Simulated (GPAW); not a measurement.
# Li K-edge XANES of LiMoO2 (C2/m), part 2 of 3

What does one-electron theory with a core hole give for the Li K edge of LiMoO2 (C2/m)?

GPAW 26.7.0; X-ray absorption from dipole matrix elements to empty bands, plane-wave PAW LDA.

So far. Step 4 (Spectrum without a core hole, Li atom 8): Main maxima below 24 eV (height): 2.4 eV (0.37), 8.4 eV (1.34) and 12.3 eV (2.40). 

## 6. Spectrum with XCH, Li atom 7

The holes are 6.8 Å apart. In GPAW the data set carries the hole's charge, so charge=0 means a charged cell and charge=-1 a neutral one. The excited electron is kept in the cell, where it fills the lowest empty states and screens the hole. After the field has converged, empty bands are computed with the density fixed and the dipole matrix elements are summed.

Contents of xas.py:

```python
import numpy as np
from ase import Atoms
from ase.parallel import parprint, paropen
from gpaw import GPAW, PW, FermiDirac, Mixer, MixerDif, setup_paths
from gpaw.test import gen
setup_paths.insert(0, '.')
gen('Li', name='fch1s', xcname='LDA', corehole=(1, 0, 1), write_xml=True)
from gpaw.mpi import world
world.barrier()

atoms = Atoms('Mo8O16Li8',
    cell=[[4.484917, -1.555547, 4.935877],
     [5.260868, 4.666641, 0],
     [-6.036819, 1.555547, 4.935877]],
    scaled_positions=[[0.67303825, 0.3765115, 0.54350375],
     [0.17303825, 0.3765115, 0.04350375],
     [0.42303825, 0.8765115, 0.79350375],
     [0.92303825, 0.8765115, 0.29350375],
     [0.57696175, 0.1234885, 0.20649625],
     [0.07696175, 0.1234885, 0.70649625],
     [0.32696175, 0.6234885, 0.45649625],
     [0.82696175, 0.6234885, 0.95649625],
     [0.95909175, 0.4297015, 0.66998725],
     [0.45909175, 0.4297015, 0.16998725],
     [0.70909175, 0.9297015, 0.91998725],
     [0.20909175, 0.9297015, 0.41998725],
     [0.29090825, 0.0702985, 0.08001275],
     [0.79090825, 0.0702985, 0.58001275],
     [0.04090825, 0.5702985, 0.33001275],
     [0.54090825, 0.5702985, 0.83001275],
     [0.88966925, 0.3069145, 0.96892575],
     [0.38966925, 0.3069145, 0.46892575],
     [0.63966925, 0.8069145, 0.21892575],
     [0.13966925, 0.8069145, 0.71892575],
     [0.36033075, 0.1930855, 0.78107425],
     [0.86033075, 0.1930855, 0.28107425],
     [0.11033075, 0.6930855, 0.03107425],
     [0.61033075, 0.6930855, 0.53107425],
     [0, 0, 0],
     [0.5, 0, 0.5],
     [0.75, 0.5, 0.25],
     [0.25, 0.5, 0.75],
     [0.625, 0.25, 0.875],
     [0.125, 0.25, 0.375],
     [0.375, 0.75, 0.125],
     [0.875, 0.75, 0.625]],
    pbc=True)
atoms.calc = calc = GPAW(legacy_gpaw=True, mode=PW(500), xc='LDA', setups={24: 'fch1s'},
    kpts={'size': (3, 3, 3), 'gamma': True}, occupations=FermiDirac(0.1),
    charge=-1, mixer=Mixer(0.1, 5, 50), maxiter=150,
    convergence={'density': 0.0001}, txt='scf.txt')
energy = atoms.get_potential_energy() + calc.get_reference_energy()
ef = calc.get_fermi_level()
out = dict(energy=energy, fermi=ef, forces=atoms.get_forces().tolist())
parprint(f'all-electron energy {energy:.4f} eV, Fermi level {ef:.4f} eV')
ev = np.array([[calc.get_eigenvalues(k, s) for k in range(len(calc.get_ibz_k_points()))] for s in range(calc.get_number_of_spins())])
out['homo'], out['lumo'], out['counts'] = ev[ev < ef].max(), ev[ev > ef].min(), sorted(set((ev < ef).sum((0, 2)).tolist()))
out['filled'] = (ev[:, 0] < ef).sum(1).tolist()

from ase.units import Ha
from gpaw.xas import dipole_matrix_elements
nb = int(calc.get_number_of_electrons() / 2) + 235
top, nb = nb, nb + 8 + nb // 12
nscf = calc.fixed_density(kpts={'size': (3, 4, 3), 'gamma': True}, nbands=nb,
    convergence={'bands': top, 'eigenstates': 1e-5}, maxiter=60, txt='nscf.txt')
cell = atoms.cell.array
ops = [cell.T @ U.T @ np.linalg.inv(cell.T) for U in nscf.wfs.kd.symmetry.op_scc]
E = np.arange(-6, 34, 0.1)
fwhm = np.interp(E, [4, 25], [0.9, 3.5])
Y, X, zero, highest = 0, 0, 1e9, 1e9
for spin in range(nscf.get_number_of_spins()):
    wfs = nscf.wfs
    A = dipole_matrix_elements(wfs.setups[24])
    eps = np.zeros((wfs.kd.nibzkpts, nb))
    d = np.zeros((3, A.shape[1], wfs.kd.nibzkpts, nb), complex)
    for kpt in wfs.kpt_u:
        if kpt.s == spin and 24 in kpt.P_ani:
            eps[kpt.k] = kpt.eps_n * Ha
            d[:, :, kpt.k] = (kpt.weight * wfs.nspins / 2) ** 0.5 * np.inner(A, kpt.P_ani[24])
    world.sum(eps)
    world.sum(d)
    T = np.einsum('amkn,bmkn->abkn', d, d.conj()).real
    T = sum(np.einsum('ai,ijkn,bj->abkn', R, T, R) for R in ops) / len(ops)
    empty = eps > ef
    zero, highest = min(zero, eps[empty].min()), min(highest, eps[:, top - 1].min())
    lines = [(eps, T, empty)] if spin == 0 else lines + [(eps, T, empty)]
for eps, T, empty in lines:
    f = np.einsum('aakn->akn', T).reshape(3, -1)
    x = eps.ravel() - zero
    w = np.interp(x, E, fwhm) / 2.35482
    g = np.exp(-0.5 * ((E[:, None] - x) / w) ** 2) / (w * (2 * np.pi) ** 0.5)
    Y = Y + (f * empty.ravel()) @ g.T
    X = X + (f * ~empty.ravel()) @ g.T
out.update(E=E.round(2).tolist(), xas=Y.tolist(), xes=X.tolist(), zero=zero, valid=highest - zero, nk=len(eps), nb=nb)
for i in range(0, len(E), 10):
    parprint(f'{E[i]:7.2f}', *(f'{v:10.3e}' for v in Y[:, i]))
import json
with paropen('out.json', 'w') as f:
    json.dump(out, f)
```

The run is started by

```console
$ OMP_NUM_THREADS=1 mpirun -n 4 gpaw python xas.py
```

Elapsed: 27 min, on 4 MPI ranks of Arm Neoverse N1, shared host; peak memory 1.1 GiB; 1.8 h of CPU time.

The Li K spectrum, Li atom 7, excited-electron core hole (neutral cell) (energy from the lowest empty level; intensity scaled to a mean of 1 over the first 20 eV; polarised curves are means over the symmetry-equivalent atoms):

```csv
E (eV),isotropic,ε ∥ x,ε ∥ y,ε ∥ z
-2.0,0.00,0.00,0.00,0.00
-1.5,0.00,0.00,0.00,0.00
-1.0,0.00,0.00,0.00,0.00
-0.5,0.00,0.01,0.01,0.00
0.0,0.05,0.05,0.04,0.05
0.5,0.21,0.21,0.13,0.28
1.0,0.57,0.63,0.33,0.74
1.5,1.25,1.50,0.80,1.46
2.0,1.54,1.71,1.39,1.52
2.5,0.89,0.93,0.99,0.74
3.0,0.55,0.69,0.41,0.55
3.5,1.40,1.46,0.85,1.90
4.0,3.09,2.56,2.64,4.08
4.5,3.76,2.71,4.20,4.35
5.0,3.17,2.74,3.93,2.83
5.5,2.73,3.28,3.17,1.75
6.0,2.26,2.83,2.51,1.43
6.5,1.87,2.11,1.99,1.52
7.0,1.83,2.15,1.68,1.67
7.5,1.75,2.11,1.57,1.57
8.0,1.55,1.73,1.59,1.32
8.5,1.35,1.33,1.63,1.09
9.0,1.14,0.98,1.49,0.94
9.5,0.91,0.65,1.17,0.91
10.0,0.75,0.43,0.88,0.94
10.5,0.65,0.34,0.68,0.92
11.0,0.55,0.30,0.53,0.83
11.5,0.48,0.27,0.44,0.73
12.0,0.42,0.25,0.37,0.63
12.5,0.37,0.24,0.32,0.54
13.0,0.32,0.26,0.26,0.45
13.5,0.29,0.28,0.22,0.37
14.0,0.27,0.33,0.19,0.30
14.5,0.27,0.37,0.18,0.26
15.0,0.27,0.39,0.19,0.22
15.5,0.27,0.38,0.21,0.21
16.0,0.27,0.36,0.24,0.22
16.5,0.29,0.34,0.28,0.25
17.0,0.31,0.35,0.32,0.27
17.5,0.34,0.39,0.34,0.29
18.0,0.37,0.46,0.35,0.30
18.5,0.40,0.53,0.34,0.32
19.0,0.43,0.59,0.34,0.34
19.5,0.45,0.63,0.35,0.38
20.0,0.48,0.63,0.38,0.44
20.5,0.51,0.61,0.42,0.50
21.0,0.54,0.58,0.47,0.55
21.5,0.56,0.55,0.53,0.59
22.0,0.57,0.52,0.57,0.61
22.5,0.56,0.49,0.60,0.61
23.0,0.55,0.47,0.60,0.58
23.5,0.52,0.45,0.58,0.53
24.0,0.49,0.44,0.54,0.48
24.5,0.46,0.44,0.50,0.43
25.0,0.44,0.44,0.46,0.40
25.5,0.42,0.44,0.43,0.39
26.0,0.41,0.44,0.40,0.38
26.5,0.40,0.43,0.38,0.39
27.0,0.39,0.42,0.36,0.40
27.5,0.39,0.40,0.34,0.41
28.0,0.38,0.39,0.34,0.42
28.5,0.38,0.37,0.34,0.42
29.0,0.38,0.36,0.35,0.42
29.5,0.37,0.34,0.36,0.42
30.0,0.37,0.33,0.37,0.42
30.5,0.37,0.32,0.38,0.42
31.0,0.37,0.30,0.40,0.42
31.5,0.38,0.30,0.41,0.42
32.0,0.38,0.29,0.42,0.42
```

Main maxima below 24 eV (height): 1.9 eV (1.58), 4.4 eV (3.77) and 22.2 eV (0.57). 

The total-energy difference is 58.15 eV. One term is added: -3.34 eV, since the hole is spin-paired here and a spin-polarised one costs that much less in the free atom (computed apart). The photon energy is then 54.81 eV. The tabulated edge of the element is 54.7 eV. The functional leaves an error in such absolute values: in the free atom LDA prices this hole 1.0 eV below PBE (computed apart), and PBE is itself good to a few eV.

## 7. Spectrum with XCH, Li atom 8

The holes are 6.8 Å apart. The excited electron is kept in the cell, where it fills the lowest empty states and screens the hole. After the field has converged, empty bands are computed with the density fixed and the dipole matrix elements are summed.

xas.py, as its differences from that of step 6:

```diff
@@ -47,3 +47,3 @@
     pbc=True)
-atoms.calc = calc = GPAW(legacy_gpaw=True, mode=PW(500), xc='LDA', setups={24: 'fch1s'},
+atoms.calc = calc = GPAW(legacy_gpaw=True, mode=PW(500), xc='LDA', setups={28: 'fch1s'},
     kpts={'size': (3, 3, 3), 'gamma': True}, occupations=FermiDirac(0.1),
@@ -72,3 +72,3 @@
     wfs = nscf.wfs
-    A = dipole_matrix_elements(wfs.setups[24])
+    A = dipole_matrix_elements(wfs.setups[28])
     eps = np.zeros((wfs.kd.nibzkpts, nb))
@@ -76,5 +76,5 @@
     for kpt in wfs.kpt_u:
-        if kpt.s == spin and 24 in kpt.P_ani:
+        if kpt.s == spin and 28 in kpt.P_ani:
             eps[kpt.k] = kpt.eps_n * Ha
-            d[:, :, kpt.k] = (kpt.weight * wfs.nspins / 2) ** 0.5 * np.inner(A, kpt.P_ani[24])
+            d[:, :, kpt.k] = (kpt.weight * wfs.nspins / 2) ** 0.5 * np.inner(A, kpt.P_ani[28])
     world.sum(eps)
```

The job ended after 26 min (4 MPI ranks; peak memory 1.1 GiB).

The Li K spectrum, Li atom 8, excited-electron core hole (neutral cell) (energy from the lowest empty level; intensity scaled to a mean of 1 over the first 20 eV; polarised curves are means over the symmetry-equivalent atoms):

```csv
E (eV),isotropic,ε ∥ x,ε ∥ y,ε ∥ z
-2.0,0.00,0.00,0.00,0.00
-1.5,0.00,0.00,0.00,0.00
-1.0,0.00,0.00,0.00,0.00
-0.5,0.01,0.00,0.02,0.00
0.0,0.06,0.07,0.10,0.01
0.5,0.27,0.33,0.35,0.13
1.0,0.85,0.83,1.12,0.62
1.5,1.51,1.39,1.90,1.24
2.0,1.50,1.52,1.71,1.28
2.5,0.95,1.01,1.19,0.65
3.0,1.11,0.88,2.02,0.44
3.5,2.89,2.34,5.14,1.20
4.0,3.77,4.10,4.92,2.28
4.5,2.58,3.50,1.98,2.24
5.0,1.69,2.30,0.88,1.88
5.5,1.55,2.09,0.88,1.67
6.0,1.59,2.26,0.94,1.59
6.5,1.56,2.02,0.86,1.79
7.0,1.58,1.68,0.95,2.11
7.5,1.67,1.43,1.26,2.32
8.0,1.69,1.28,1.42,2.37
8.5,1.51,1.08,1.31,2.14
9.0,1.31,0.85,1.20,1.89
9.5,1.24,0.68,1.20,1.85
10.0,1.19,0.60,1.10,1.86
10.5,1.04,0.56,0.85,1.72
11.0,0.83,0.53,0.57,1.40
11.5,0.63,0.48,0.39,1.00
12.0,0.47,0.42,0.31,0.68
12.5,0.37,0.38,0.28,0.47
13.0,0.32,0.36,0.26,0.33
13.5,0.29,0.35,0.25,0.25
14.0,0.27,0.35,0.25,0.22
14.5,0.26,0.33,0.25,0.21
15.0,0.26,0.31,0.26,0.21
15.5,0.26,0.28,0.27,0.22
16.0,0.26,0.25,0.30,0.24
16.5,0.28,0.23,0.34,0.27
17.0,0.30,0.24,0.37,0.29
17.5,0.32,0.27,0.37,0.31
18.0,0.33,0.32,0.37,0.31
18.5,0.35,0.39,0.35,0.30
19.0,0.37,0.47,0.35,0.28
19.5,0.39,0.54,0.36,0.27
20.0,0.41,0.60,0.37,0.27
20.5,0.44,0.63,0.41,0.28
21.0,0.46,0.63,0.45,0.29
21.5,0.48,0.62,0.50,0.32
22.0,0.50,0.59,0.55,0.35
22.5,0.52,0.57,0.61,0.39
23.0,0.55,0.56,0.66,0.43
23.5,0.58,0.56,0.70,0.48
24.0,0.60,0.56,0.73,0.52
24.5,0.62,0.56,0.74,0.55
25.0,0.62,0.56,0.73,0.57
25.5,0.61,0.55,0.70,0.58
26.0,0.59,0.54,0.67,0.57
26.5,0.56,0.52,0.63,0.54
27.0,0.53,0.50,0.59,0.51
27.5,0.50,0.48,0.56,0.46
28.0,0.47,0.46,0.54,0.41
28.5,0.45,0.44,0.52,0.37
29.0,0.43,0.43,0.52,0.33
29.5,0.41,0.41,0.51,0.31
30.0,0.39,0.39,0.50,0.29
30.5,0.37,0.37,0.48,0.28
31.0,0.36,0.35,0.45,0.27
31.5,0.34,0.33,0.42,0.27
32.0,0.32,0.31,0.39,0.27
```

Main maxima below 24 eV (height): 1.7 eV (1.60), 3.9 eV (3.81) and 7.8 eV (1.71). 

The total-energy difference is 58.20 eV. With the free-atom term of -3.34 eV for this edge, the photon energy is 54.86 eV.

## 8. Reference energy of the cell

The cell and mesh change for the next run, so it gets a reference energy of its own.

Contents of scf.py:

```python
import numpy as np
from ase import Atoms
from ase.parallel import parprint, paropen
from gpaw import GPAW, PW, FermiDirac, Mixer, MixerDif, setup_paths
from gpaw.test import gen
setup_paths.insert(0, '.')
gen('Li', name='nch1s', xcname='LDA', corehole=(1, 0, 0), write_xml=True)
from gpaw.mpi import world
world.barrier()

atoms = Atoms('Mo2O4Li2',
    cell=[[0, 3.111094, 0],
     [-0.775951, 0, 4.935877],
     [5.260868, -1.555547, 0]],
    scaled_positions=[[0.753023, 0.216542, 0.506046],
     [0.246977, 0.783458, 0.493954],
     [0.859403, 0.629079, 0.718806],
     [0.140597, 0.370921, 0.281194],
     [0.613829, 0.858595, 0.227658],
     [0.386171, 0.141405, 0.772342],
     [0, 0, 0],
     [0.5, 0.5, 0]],
    pbc=True)
atoms.calc = calc = GPAW(legacy_gpaw=True, mode=PW(500), xc='LDA', setups={6: 'nch1s'},
    kpts={'size': (5, 4, 5), 'gamma': True}, occupations=FermiDirac(0.1),
    charge=0, mixer=Mixer(0.1, 5, 50), maxiter=150,
    convergence={'density': 0.0001}, txt='scf.txt')
energy = atoms.get_potential_energy() + calc.get_reference_energy()
ef = calc.get_fermi_level()
out = dict(energy=energy, fermi=ef, forces=atoms.get_forces().tolist())
parprint(f'all-electron energy {energy:.4f} eV, Fermi level {ef:.4f} eV')
ev = np.array([[calc.get_eigenvalues(k, s) for k in range(len(calc.get_ibz_k_points()))] for s in range(calc.get_number_of_spins())])
out['homo'], out['lumo'], out['counts'] = ev[ev < ef].max(), ev[ev > ef].min(), sorted(set((ev < ef).sum((0, 2)).tolist()))
out['filled'] = (ev[:, 0] < ef).sum(1).tolist()
import json
with paropen('out.json', 'w') as f:
    json.dump(out, f)
```

The run is started by

```console
$ OMP_NUM_THREADS=1 mpirun -n 4 gpaw python scf.py
```

Run time: 46 s. Hardware: 4 MPI ranks; peak memory 0.24 GiB.

[end of part 2 of 3]

[Logs are printed without paths, hosts, clocks, repeated set-up lines and the standing remarks that a program may print on its own settings, such as how far it seeks lower states.]

[Hosts, paths, dates, database ids (printed as entryN), source tags and the programs' standing remarks are cut or masked in the printed files.]

[Lists of maxima count a maximum above −3 eV only where it reaches 4 % of the highest in the window and stands out from its surroundings by 2 % of it (1.5 % where it reaches 55 %); shoulders and weaker maxima are passed over, and of the rest the first, up to two pre-edge ones and the few strongest are named.]
